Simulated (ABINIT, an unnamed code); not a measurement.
An input for ABINIT 10.8.3.22 (patched build) (BaLiF3 (Pm-3m)):

```
acell 3*1.0 Angstrom
rprim 
  3.988581640000 0.000000000000 0.000000000000
  0.000000000000 3.988581640000 0.000000000000
  0.000000000000 0.000000000000 3.988581640000
ntypat 3
znucl 56 3 9
natom 5
typat 1 2 3 3 3
xred 
  0.000000000000 0.000000000000 0.000000000000
  0.500000000000 0.500000000000 0.500000000000
  0.000000000000 0.500000000000 0.500000000000
  0.500000000000 0.500000000000 0.000000000000
  0.500000000000 0.000000000000 0.500000000000
pp_dirpath "pseudos"
pseudos "Ba.upf, Li.upf, F.upf"
ecut 36
ngkpt 4 4 4
nshiftk 1
shiftk 0.11 0.21 0.31
kptopt 3
chksymbreak 0
istwfk *1
occopt 1
irdwfk 1
optdriver 99
bs_calctype 1
mbpt_sciss 3.602 eV
bs_loband 9
nband 23
bs_exchange_term 1
bs_coulomb_term 21
bs_coupling 0
bs_algorithm 2
bs_freq_mesh 0 16 0.1 eV
zcut 0.15 eV
ecuteps 3
ecutwfn 18
inclvkb 2
mdf_epsinf 2.66
irdden 1
bs_haydock_niter 300
bs_haydock_tol -0.02 0
indata_prefix "in"
outdata_prefix "out"
tmpdata_prefix "tmp"
```

```sh
abinit run.abi > log
```

Q: How long will it take on 1 MPI rank of Arm Neoverse V2, shared host, and how much memory?

It took 6.4 min; on shared hardware allow 3.2 min to 13 min. Peak host memory was 0.53 GiB.

The kernel grows as the square of the matrix size, and full diagonalisation as its cube.

[Paths, hosts, dates, memory and timing lines, banners, echoed tables and standing remarks are left out of the program output.]

[Logs are printed without paths, hosts, clocks, repeated set-up lines and the standing remarks that a program may print on its own settings, such as how far it seeks lower states.]

[Runs of the session that timed out or met a known fault of the program may be left out.]

[Hosts, paths, dates, database ids (printed as entryN), source tags and the programs' standing remarks are cut or masked in the printed files.]

[G0W0 gaps are taken among the corrected bands and points alone; a level outside them can change the order at an edge.]

[Where the unnamed code stands beside ABINIT at settings called matched, ABINIT's density can come from a denser mesh and the files from another edition; pairs whose starting gaps differed by over 0.03 eV were left out, so agreement reads better than it is.]
